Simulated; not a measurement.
# Na3BrO (Pm-3m): V_Br, q = −1, part 2 of 2

Aim: the structure, spin and electronic states of V_Br in Na3BrO (Pm-3m) with charge −1. The model is a cell of 60 host atoms with 1 Br taken out.

Plane-wave PAW DFT, PBEsol and r2SCAN; relaxation and single points of a defect supercell at fixed charge in a uniform background.

So far: Starting point; Relaxation, PBEsol.

## (3) Levels and charges at this geometry

Level of this step: plane-wave PAW DFT, PBEsol; single point of a charged defect supercell on the structure relaxed with PBEsol.

Defect states can disperse in a cell of this size, so the energy is taken again at a 2×2×2 shifted mesh, on the relaxed structure. This run also reports how far each state near the gap is spread, and the spin density at the nuclei.

The sampling is now a 2×2×2 shifted mesh.

Input file qm1_M2.point/input.yaml:

```yaml
crystal:
  checkpoint: "../qm1_M2.relax.run"
  host: checkpoint
total_charge: -1
basis:
  ecutwfc: 420
  xc_grid: 2
hamiltonian:
  xc: pbesol
kpoints:
  mp_grid: { grid: [2, 2, 2], shift: [0.5, 0.5, 0.5] }
magnetization:
  spin_polarized: true
  initial_magnetization: 2
  spin_locking: { lock_magnetization: hard }
scf:
  occupations: { method: fermi_dirac, width: 0.01 }
  max_iter: 80
output:
  forces: true
  eigenvalues: true
  charged_corrections:
    epsilon: 3.26
    static_epsilon: 9.4
    defect_position: [0.666667, 0.666667, 0.5]
  eigenstates: { localisation: true }
  populations: true
  efg: {}
  band_densities: [{ bands: [v1, v1] }, { bands: [c1, c1] }]
  write_density: true
  write_potential: true
  volumetric_format: npy
  elf: true
checkpoint:
  read: "../qm1_M2.relax.run"
  write: "../qm1_M2.point.run"
  compress: false
  write_wavefunctions: false
  write_every: 100000
```

The run is started by

```
$ dft run input.yaml --threads 4 --pin off --max-ram 7536MiB --backend cpu --events-out ev --progress --plain --runs-dir out
```

Numbers of over 12 decimals in the logs are rounded to 6 here.

Log:

```text
[...]
crystal.checkpoint: the structure is that of <dir>, a `relax` run, at its step 4: its result, under pbesol at a charge of -1 e; 59 atoms read, 0 with a starting moment; crystal.structure_sha256 for this input is
[...]
Crystal: 59 atoms, lattice volume = 1124.429 Å³
Basis set: ecut = 420 eV, 22007 PW (Γ), exchange–correlation on 144×180×128 points (8 copies of the dense FFT grid, shifted against one another)
Bands: 297, of which v1, the nominal top of the filled ones, is band 237 counted from 1 (236 counted from 0)
Symmetry: 1 space group operations
[...]
k-points: 4 of 8 (time reversal used)
[...]
Stability of the state it starts from, as read at its close in the collinear treatment: not read negative (Ritz values of 1 − χ₀K, real part plus size of imaginary part, from 1.1 to 1.5, by its mixing steps under no symmetry); [...]
Starting moments: Σ|m| = 2 μB on 59 of 59 sites; this step starts from the density that it was given
[...]
iter 1 solved again at ethr=2.16e-6 eV; its pass at ethr=3.10e-3 eV (dr2=1.02e-2 eV) is discarded
[...]
SCF iter   9: F=-90005.219629 eV  HF=-90005.219629 eV  |F-HF|=1.03e-9  |Δ(HF+E_count)|=  6.40e-10  Δρ=2.53e-7 (↑2.15e-7 ↓2.53e-7)  dr2=2.45e-9  dr2_m=2.68e-10  M=2.000 μB ∫|m|=2.006 μB  ethr=4.86e-12  ⟨swp⟩=7.0  Hψ=11044  notcnv=0
SCF 1 converged in 9 iterations: F = -90005.219629 eV  dr2 = 2.45e-9
[...]
SCF converged after 9 iterations
[...]
Magnetization: 2.0000 μB (238.0000 up, 236.0000 down)
Absolute magnetization: 2.0072 μB (∫|ρ↑−ρ↓|, with the PAW one-centre terms)
[...]
Per-site moments (μB) at R_I (Å): [(0.00384089, 0.938623), (0.00308941, 0.933968), (0.00313979, 0.934248), [... 56 left out ...]
Free energy (F): -90005.219629 eV
[...]
Internal energy: -90005.219629 eV  (E = F + TS)
E sigma→0 (E₀):  -90005.219629 eV
Fermi energy:    5.821059 (↑ 6.306306, ↓ 4.394576) eV
[...]
--- Forces (eV/Å), atoms counted from 1 ---
  atom   1  Na     0.00301669     0.00074570    -0.01668514
  atom   2  Na     0.00836642    -0.01111598     0.00180370
  [... 21 atoms left out ...]
  atom  24  Na     0.02283298     0.01593455     0.00924197
  [... 7 atoms left out ...]
  atom  32  Na    -0.00365782     0.01497656    -0.02033338
  atom  33  Na     0.00216232    -0.02013291    -0.01809442
  [... 1 atom left out ...]
  atom  35  Na    -0.00578869     0.01086441     0.00389660
  [... 11 atoms left out ...]
  atom  47  Na    -0.00067747     0.01629194     0.01897384
  atom  48  Na     0.00265023    -0.01577653     0.01909827
  [... 1 atom left out ...]
  atom  50  Na    -0.00471493    -0.01003047    -0.00828043
  [... 1 atom left out ...]
  atom  52  Na     0.02847924    -0.01591425    -0.00668311
  atom  53  Na    -0.02588460     0.01245629     0.00784156
  atom  54  Na    -0.02327331    -0.02081570    -0.01002541
  [... 5 atoms left out ...]
  max |Σ_I F_I| component: 4.58e-5 eV/Å
--- PAW observables at the nuclei: V_zz in 10²¹ V/m², potentials from the cell's mean, atoms counted from 1 ---
  [... 46 lines on atoms farther from the defect left out ...]
  atom  24  Na V_zz =    -4.050387   η = 0.0036   by run symmetry: allowed
            electrostatic potential = -976.295609 V   contact ρ = 5877.195177 e/Å³   contact ρ_s (e/Å³): all electrons +0.299306, valence +0.291413
  [... 14 lines on atoms farther from the defect left out ...]
  atom  32  Na V_zz =    -4.024539   η = 0.0084   by run symmetry: allowed
[...]
atom  33  Na V_zz =    -4.040057   η = 0.0069   by run symmetry: allowed
[...]
atom  35  Na V_zz =    -4.090858   η = 0.0069   by run symmetry: allowed
[...]
atom  47  Na V_zz =    -4.030595   η = 0.0068   by run symmetry: allowed
[...]
atom  48  Na V_zz =    -4.026569   η = 0.0081   by run symmetry: allowed
[...]
atom  50  Na V_zz =    -4.111706   η = 0.0082   by run symmetry: allowed
[...]
atom  52  Na V_zz =    -4.031863   η = 0.0083   by run symmetry: allowed
[...]
atom  53  Na V_zz =    -4.034318   η = 0.0086   by run symmetry: allowed
[...]
atom  54  Na V_zz =    -4.052007   η = 0.0034   by run symmetry: allowed
[...]
--- Charged-cell corrections in eV (Makov–Payne, q = -1.000 e, ε = 3.260 of the electrons, 9.400 with the ions) ---
[...]
E_corr1          = +0.589695  (monopole, q²α_M/2εL)
  F Makov-Payne    = n/a  (the rows are of the electrons' constant alone; dft place-levels tells what screens the charge)
[...]
--- Band table (eV; the first three rows and the last of 8) ---
[...]
[... further k-points left out ...]
--- Löwdin populations: 59 sites ---
  site symbol       q [e]    m [muB]
     0     Na      8.3641     0.0271
     1     Na      8.3589     0.0221
  [... 21 atoms left out ...]
    23     Na      8.3855     0.0663
  [... 7 atoms left out ...]
    31     Na      8.3848     0.0645
    32     Na      8.3840     0.0635
  [... 1 atom left out ...]
    34     Na      8.3776     0.0571
  [... 11 atoms left out ...]
    46     Na      8.3844     0.0640
    47     Na      8.3846     0.0643
  [... 1 atom left out ...]
    49     Na      8.3772     0.0570
  [... 1 atom left out ...]
    51     Na      8.3823     0.0621
    52     Na      8.3824     0.0623
    53     Na      8.3854     0.0662
  [... 5 atoms left out ...]
  spilling = 0.004949 (of n_electrons = 474.000000)
--- Band densities, each state counted as filled ---
  window                                       electrons  max residual (eV)  cut levels
  bands: [v1, v1]                    1.000000 + 1.000000             2.6e-4           0
  bands: [c1, c1]                    1.000000 + 1.000000             3.8e-4           0
```

Wall time 4.1 min (4 threads of Arm Neoverse V1, shared host); peak memory 6.1 GiB; 16 min of CPU time.

Under PBEsol at a 2×2×2 shifted mesh the largest force component on this structure is 0.04 eV/Å.

From eigenstates.tsv, first k-point; energies on the run's zero. The participation number counts the atoms that a state is spread over, of 59; bands count from 0.

```csv
spin,band,energy (eV),occupation,participation,largest share on,share
down,230,3.135,1.00,13.4,O13,0.12
down,231,3.141,1.00,16.6,O15,0.09
down,232,3.145,1.00,12.0,O45,0.13
down,233,3.148,1.00,12.2,O14,0.13
down,234,3.204,1.00,13.8,O14,0.12
down,235,3.208,1.00,15.8,O14,0.10
down,236,5.712,0.00,35.0,Na35,0.05
down,237,6.320,0.00,50.2,Na32,0.03
down,238,6.749,0.00,43.2,Na35,0.04
down,239,7.036,0.00,41.9,Na33,0.05
down,240,7.447,0.00,42.6,Br10,0.04
up,232,3.122,1.00,11.8,O28,0.14
up,233,3.130,1.00,10.0,O14,0.16
up,234,3.185,1.00,13.3,O14,0.12
up,235,3.188,1.00,13.9,O14,0.12
up,236,4.979,1.00,23.3,Na47,0.06
up,237,6.083,1.00,51.8,Na32,0.03
up,238,6.529,0.00,41.0,Na35,0.06
up,239,6.790,0.00,32.3,Na47,0.07
up,240,7.168,0.00,28.9,Na32,0.09
up,241,7.320,0.00,44.2,Br27,0.05
up,242,7.470,0.00,35.0,Na35,0.07
```

Under PBEsol at the first k-point of a 2×2×2 shifted mesh, the highest filled state is spin up, spread over 52 of 59 atoms, and the lowest empty one, 0.37 eV below it, is spin down, spread over 35 of 59 atoms.

Valence electrons by atom (Löwdin), nearest atoms first, with the excess over far atoms of the same element, which can also hold differences between inequivalent host sites (the log counts sites from 0):

```csv
atom,distance from the centre (Å),electrons,excess
Na47,3.21,8.384,0.024
Na53,3.21,8.382,0.022
Na48,3.21,8.385,0.024
Na54,3.21,8.385,0.025
Na32,3.21,8.385,0.024
Na52,3.21,8.382,0.022
Na33,3.21,8.384,0.024
Na24,3.21,8.385,0.025
```

The atoms' spheres hold 0.41 of the 2 μB, none over 0.02 μB.

Contact couplings A = (2/3) μ0 ge μB gN μN ρs / (2S h), for each element's most abundant magnetic isotope:

```csv
atom,isotope,distance from the centre (Å),contact spin density (e/Å³),A (MHz)
Br25,79Br,4.55,2.79,231.9
Br12,79Br,7.86,2.78,231.8
Br26,79Br,4.55,2.78,231.8
Br10,79Br,6.40,2.65,220.7
Br11,79Br,6.40,2.65,220.4
Br27,79Br,6.42,2.64,220.1
Br40,79Br,6.41,2.01,167.6
Br41,79Br,6.41,2.01,167.2
Br55,79Br,4.55,1.84,153.6
Br56,79Br,4.55,1.84,153.3
```

Spin density in the bc plane at fractional x = 0.667, through the centre, with atoms of Na and Br and O within 0.45 Å of it.

Ten even steps from '0' (-0.01 × 1e-2 e/Å³) to '9' (4.08 × 1e-2 e/Å³), each cell a mean:
```
000000000000000000000000000000000000
000000000000000000000000100000000000
000000000000000000000000000000000000
000000000000000000000000000000000000
000000000000013100000000000000001220
000000000000026740000111111000027740
000000000000002950001122222100028510
000000000000000110012233333210001100
000000000000000000012344444321000000
000000000000000000123455554432100000
000000000000000000234555555432100000
000000000000000101234556665543101100
000000000000000001234556655442100000
000000000000000000134455555432100000
000000000000000000123445544321000000
000000000000000000012334443221000000
000000000000001530001223332210015300
000000000000014960000112221100029730
000000000000015320000011111000013530
000000000000001000000000000000000110
000000000000000000000000000000000000
000000000000000000000000000000000000
000000000000000000000001100000000000
000000000000000000000000000000000000
```
Columns run along b (12.8 Å), rows up along c (9.1 Å). Atoms in or near the plane, at fractional coordinates: Na at (0.42, 0.00), Br at (0.17, 0.00), O at (0.42, 0.25), Na at (0.42, 0.50), Br at (0.17, 0.50), O at (0.42, 0.75), Na at (0.92, 0.00), Br at (0.67, 0.00), O at (0.92, 0.25), Na at (0.92, 0.50), O at (0.92, 0.75).

Electrostatic potential energy in the bc plane at fractional x = 0.667, through the centre, with atoms of Na and Br and O within 0.45 Å of it. With pseudopotentials it is smooth inside the atoms' cores, unlike the true potential.

Ten even steps from '0' (-67 eV) to '9' (9 eV), each cell a mean:
```
999830016999972148999830016999972148
999974358999987789999974358999987789
999998899999999999999998899999999999
999999999999999999999999999999999999
999999999999996579999999999999996579
999999999999973259999999999999973259
999999999999984369999999999999984369
999999999999998799999999999999998799
999999999999999999999999999999999999
999987679999998899999999999999998899
999851037999985468999999999999985468
999820005999961038999999999999961038
999830016999972148999999999999972148
999974358999987789999999999999987789
999998899999999999999999999999999999
999999999999999999999999999999999999
999999999999996579999999999999996579
999999999999973259999999999999973259
999999999999984369999999999999984369
999999999999998799999999999999998799
999999999999999999999999999999999999
999987679999998899999987679999998899
999851037999985468999851027999985468
999820005999961038999820005999961038
```
Columns run along b (12.8 Å; values clipped at the 3rd and 97th percentile), rows up along c (9.1 Å). Atoms in or near the plane, at fractional coordinates: Na at (0.42, 0.00), Br at (0.17, 0.00), O at (0.42, 0.25), Na at (0.42, 0.50), Br at (0.17, 0.50), O at (0.42, 0.75), Na at (0.92, 0.00), Br at (0.67, 0.00), O at (0.92, 0.25), Na at (0.92, 0.50), O at (0.92, 0.75).

Valence density in the bc plane at fractional x = 0.667, through the centre, with atoms of Na and Br and O within 0.45 Å of it. It is the smooth field of the valence electrons, not physical close to the nuclei.

Ten steps, logarithmic in the rise over the least value, from '0' (0 e/Å³) to '9' (18 e/Å³), each cell a mean:
```
001343343200048972001343343200048972
001234433100014430001234432100014430
000122221000001110000122221000001110
000001110000123321000001110000123321
100000000000135652100000000000135652
100000000000257763100000000000257763
100000000000246763100000000000246763
000000000000124432000000000000124432
000011211000012211000000000000012211
000123332100012210000000000000012210
001234443200036751000000000000036751
001342133200159973000000000000059982
001343343200048972000000000000048972
001234433100014530000000000000014430
000122221000001110000000000000001110
000001110000123321000000000000123321
100000000000135652100000000000135652
100000000000257763100000000000257763
100000000000246763100000000000246763
000000000000124432000000000000124432
000011211000012211000011211000012211
000123332100012210000123332100012210
001234443200036751001234443200036751
001342133200159973001343133210059982
```
Columns run along b (12.8 Å), rows up along c (9.1 Å). Atoms in or near the plane, at fractional coordinates: Na at (0.42, 0.00), Br at (0.17, 0.00), O at (0.42, 0.25), Na at (0.42, 0.50), Br at (0.17, 0.50), O at (0.42, 0.75), Na at (0.92, 0.00), Br at (0.67, 0.00), O at (0.92, 0.25), Na at (0.92, 0.50), O at (0.92, 0.75).

## (4) Single point, r2SCAN

r2SCAN on the same structure is run to see how far the result rests on the functional, though not on the errors that semilocal functionals share; the sampling changes too, to one point at (¼, ¼, ¼), so differences hold both changes. This run also reports how far each state near the gap is spread, and the spin density at the nuclei.

The sampling is now one point at (¼, ¼, ¼).

qm1_M2.r2scan/input.yaml, as its differences from qm1_M2.point/input.yaml of step 3:

```diff
@@ -5,8 +5,8 @@
 basis:
-  ecutwfc: 420
+  ecutwfc: 500
   xc_grid: 2
 hamiltonian:
-  xc: pbesol
+  xc: r2scan
 kpoints:
-  mp_grid: { grid: [2, 2, 2], shift: [0.5, 0.5, 0.5] }
+  mp_grid: { grid: [1, 1, 1], shift: [0.25, 0.25, 0.25] }
 magnetization:
@@ -32,6 +32,4 @@
   volumetric_format: npy
-  elf: true
 checkpoint:
-  read: "../qm1_M2.relax.run"
-  write: "../qm1_M2.point.run"
+  write: "../qm1_M2.r2scan.run"
   compress: false
```

Log:

```text
[...]
Warning: This run holds its total moment fixed (magnetization.spin_locking.lock_magnetization: hard) and mixes its density by anderson or broyden (scf.mixing.algorithm, typed or taken by auto). [...]
[...]
Crystal: 59 atoms, lattice volume = 1124.429 Å³
Basis set: ecut = 500 eV, 28611 PW (Γ), exchange–correlation on 150×192×144 points (8 copies of the dense FFT grid, shifted against one another)
Bands: 297, of which v1, the nominal top of the filled ones, is band 237 counted from 1 (236 counted from 0)
Symmetry: 1 space group operations
[...]
k-points: 1
[...]
Starting moments: Σ|m| = 2 μB on 59 of 59 sites
[...]
--- Band table (eV) ---
[...]
--- Löwdin populations: 59 sites ---
  site symbol       q [e]    m [muB]
     0     Na      8.3394     0.0301
     1     Na      8.3281     0.0167
  [... 21 atoms left out ...]
    23     Na      8.3627     0.0682
  [... 7 atoms left out ...]
    31     Na      8.3801     0.0866
    32     Na      8.3542     0.0579
  [... 1 atom left out ...]
    34     Na      8.3466     0.0492
  [... 11 atoms left out ...]
    46     Na      8.3547     0.0585
    47     Na      8.3800     0.0864
  [... 1 atom left out ...]
    49     Na      8.3464     0.0484
  [... 1 atom left out ...]
    51     Na      8.3646     0.0695
    52     Na      8.3647     0.0695
    53     Na      8.3627     0.0681
  [... 5 atoms left out ...]
  spilling = 0.004848 (of n_electrons = 474.000000)
--- Band densities, each state counted as filled ---
  window                                       electrons  max residual (eV)  cut levels
  bands: [v1, v1]                    1.000000 + 1.000000             2.4e-4           0
  bands: [c1, c1]                    1.000000 + 1.000000             1.1e-4           0
[key lines of the parts left out:]
SCF converged after 15 iterations
Magnetization: 2.0000 μB (238.0000 up, 236.0000 down)
Free energy (F): -91185.991472 eV
Fermi energy:    6.218547 (↑ 6.752274, ↓ 4.498878) eV
```

Elapsed: 2.1 min, on 4 threads; peak memory 4.4 GiB.

Under r2SCAN at one point at (¼, ¼, ¼) the largest force component on this structure is 0.04 eV/Å.

Under r2SCAN at one point at (¼, ¼, ¼), the highest filled state is spin up, spread over 51 of 59 atoms, and the lowest empty one, 0.61 eV below it, is spin down, spread over 25 of 59 atoms.

The atoms' spheres hold 0.46 of the 2 μB, none over 0.03 μB.

Contact couplings A = (2/3) μ0 ge μB gN μN ρs / (2S h), for each element's most abundant magnetic isotope:

```csv
atom,isotope,distance from the centre (Å),contact spin density (e/Å³),A (MHz)
Br25,79Br,4.55,4.05,337.6
Br26,79Br,4.55,4.05,337.5
Br10,79Br,6.40,2.77,230.7
Br11,79Br,6.40,2.77,230.3
Br12,79Br,7.86,2.74,227.9
```

Spin density in the bc plane at fractional x = 0.667, through the centre, with atoms of Na and Br and O within 0.45 Å of it.

Values in units of 1e-2 e/Å³, 13 rows by 16 columns, each cell a mean:
```
0.1 0.0 0.3 0.2 0.0 0.1 0.0 0.0 0.0 0.1 0.4 0.3 0.1 0.1 0.1 0.1
0.2 0.1 0.0 0.0 0.1 0.1 0.1 0.0 0.0 0.0 0.2 0.1 0.1 0.1 0.0 0.2
0.2 0.2 0.1 0.1 0.1 0.2 1.8 0.5 0.0 0.2 0.3 0.3 0.2 0.0 0.8 0.8
0.1 0.2 0.2 0.1 0.1 0.1 2.5 2.0 0.0 0.6 1.0 1.0 0.5 0.1 3.1 0.5
0.1 0.1 0.0 0.0 0.1 0.0 0.1 0.0 0.4 1.4 1.9 1.9 1.2 0.2 0.1 0.0
0.1 0.0 0.2 0.1 0.0 0.1 0.0 0.2 1.0 2.0 2.5 2.5 1.8 0.7 0.1 0.1
0.1 0.1 0.2 0.2 0.0 0.1 0.2 0.4 1.4 2.3 2.7 2.6 2.0 0.8 0.3 0.1
0.1 0.0 0.2 0.1 0.1 0.1 0.0 0.2 1.0 2.0 2.4 2.2 1.5 0.4 0.0 0.0
0.1 0.1 0.1 0.1 0.1 0.1 0.2 0.2 0.4 1.3 1.7 1.5 0.7 0.0 0.6 0.1
0.1 0.1 0.2 0.2 0.2 0.2 2.1 2.0 0.1 0.5 0.8 0.6 0.2 0.1 3.9 1.3
0.1 0.1 0.1 0.1 0.2 0.2 0.5 0.1 0.0 0.2 0.2 0.2 0.1 0.0 0.5 0.7
0.1 0.0 0.1 0.1 0.1 0.2 0.1 0.0 0.1 0.1 0.3 0.1 0.0 0.0 0.0 0.1
0.1 0.1 0.3 0.2 0.0 0.1 0.1 0.0 0.1 0.1 0.3 0.2 0.0 0.0 0.1 0.1
```
Columns run along b (12.8 Å), rows up along c (9.1 Å). Atoms in or near the plane, at fractional coordinates: Na at (0.42, 0.00), Br at (0.17, 0.00), O at (0.42, 0.25), Na at (0.42, 0.50), Br at (0.17, 0.50), O at (0.42, 0.75), Na at (0.92, 0.00), Br at (0.67, 0.00), O at (0.92, 0.25), Na at (0.92, 0.50), O at (0.92, 0.75).

From the caveats of place-levels on the PBEsol run of this state at a 2×2×2 shifted mesh, each cut to its opening words:

- charge −1 (2 μB): it parts from the run at its places by a charge that spreads by about 3.7 Å along one vector (1.7 Å or more is wide), by its potential at epsilon 3.26, taken [...]
- charge −1 (2 μB): its alignment with the host at atomic sites is doubtful: the mean over the far sites moves by -0.0737 eV from their farther parts to their nearer, more than [...]
- charge −1 (2 μB): its displacements don't fall off away from the defect: farther atoms stand 0.018 Å off the host's places
- charge −1 (2 μB): its moments are held at its close (magnetization.spin_locking), by a field of 0.263 eV a Bohr magneton, and its energy and levels are of the state that this [...]

## (5) Results

```
charge                                                                     : −1
total moment                                                               : 2.00 μB, locked in the input
energy over the lowest state of this charge, uncorrected                   : 0.68 eV
energy gained in the first finished relaxation of this state as set up     : 0.29 eV, from the randomly displaced start
largest displacement from the ideal sites (PBEsol)                         : 0.03 Å
atoms nearest to the centre (PBEsol)                                       : Na 3.21, Na 3.21, Na 3.21, Na 3.21, Na 3.21, Na 3.21, Na 3.21, Na 3.21, Na 3.22, Na 3.22, Na 3.22, Na 3.22 Å
highest filled state at the first k-point (PBEsol, 2×2×2 shifted mesh)     : spin up, spread over 52 of 59 atoms
lowest empty state at the first k-point (PBEsol, 2×2×2 shifted mesh)       : 0.37 eV below it, spin down, spread over 35 of 59 atoms
highest filled state at the first k-point (r2SCAN, one point at (¼, ¼, ¼)) : spin up, spread over 51 of 59 atoms
lowest empty state at the first k-point (r2SCAN, one point at (¼, ¼, ¼))   : 0.61 eV below it, spin down, spread over 25 of 59 atoms
largest contact hyperfine coupling (r2SCAN, one point at (¼, ¼, ¼))        : 338 MHz (79Br, Br25)
```

In words: At charge −1 the cell relaxes by 0.29 eV from its start (a figure that depends in part on that start) in its first finished relaxation; after the last one (PBEsol) atoms stand up to 0.03 Å from the ideal sites; at the first k-point (PBEsol, 2×2×2 shifted mesh) the highest filled state is spread over 52 of 59 atoms and the lowest empty one lies 0.37 eV below it. place-levels (PBEsol) holds charge −1 at 0 μB (lowest) and 2 μB (0.65 eV over the lowest), and puts (0/−1) at 2.15 eV (with band filling) above the valence top, with a gap of 1.94 eV. Another run of this charge, with another spin or start, lies 0.68 eV lower under PBEsol at a 2×2×2 shifted mesh, so this is not the ground state. The energy fell by 0.286 eV from the randomly displaced start; against the sites as typed, Br40 ends farthest off, by 0.03 Å, once the mean shift is taken out. Under PBEsol the spin or a carrier reads as spread out; as far as it is, those hyperfine couplings shrink as the cell grows and aren't those of a centre alone. What this leaves open (PBEsol results): PBEsol makes the gap too small and tends to spread out bound carriers.

[Logs are printed without paths, hosts, clocks, repeated set-up lines and the standing remarks that a program may print on its own settings, such as how far it seeks lower states.]

[Hosts, paths, dates, database ids (printed as entryN), source tags and the programs' standing remarks are cut or masked in the printed files.]

[A defect's name tells the site on which it was built; relaxed atoms can leave that site.]

[For some hosts the program warned that the k-mesh of the response run may be too coarse for force constants and the static dielectric constant; such warnings are not shown here.]
